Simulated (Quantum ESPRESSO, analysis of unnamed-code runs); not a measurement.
# Calculated records

### ScF3 (R32):H_i (+1), modes by finite differences (Quantum ESPRESSO)

The cell holds 49 atoms: 12 Sc, 36 F and 1 H. Cell: a = 8.884 Å, b = 8.884 Å, c = 11.236 Å, α = 71.6°, β = 71.6°, γ = 66.4°. It derives from ScF3. Nearest the centre at fractional (0.500, 0.250, 0.500): F14 at 1.00 Å, Sc28 at 1.17 Å, H49 at 1.51 Å, F46 at 2.07 Å, F34 at 2.17 Å, F36 at 2.19 Å, F43 at 2.31 Å, Sc5 at 2.98 Å. The cell carries charge +1.

| Item | Value |
| --- | --- |
| method | Quantum ESPRESSO plane-wave DFT, LDA, GBRV 1.5 LDA potentials; relaxation of all atoms of a defect supercell at fixed charge in a uniform background (and 2 further levels or steps) |
| program | Quantum ESPRESSO 7.5 and analysis of the unnamed code runs 0.2.0 |
| settings of one run | cutoff 612.256 eV, 200 bands, valence H: 1.0, F: 7.0, Sc: 11.0 e, potential kinds H: us, F: us, Sc: us, LDA form PZ81 |
| cost | 25 runs, 28 min in all on 4 MPI ranks of Intel Xeon Platinum 8559C (Emerald Rapids), shared host (the runs of this entry) |
| notes | The cell carries charge +1 in a uniform background. Limits: harmonic modes at zero temperature, one cell at the zone centre, and LDA’s own bond lengths, which move frequencies by a few per cent; hydrogen in a bridge or a short hydrogen bond is strongly anharmonic, and modes on the outer displaced atoms depend on the cut. |
| atoms displaced | 4 |
| highest modes | 1821, 1378, 960, 636 cm⁻¹ |
| highest mode lies on | H49, share 0.95 |

The highest mode lies at 1821 cm⁻¹, with a share of 0.95 on H49. In the relaxed cell the nearest neighbours of H49 are F46 at 1.11 Å, F14 at 1.21 Å and Sc28 at 2.25 Å.

[Hosts, paths, dates, database ids (printed as entryN), source tags and the programs' standing remarks are cut or masked in the printed files.]
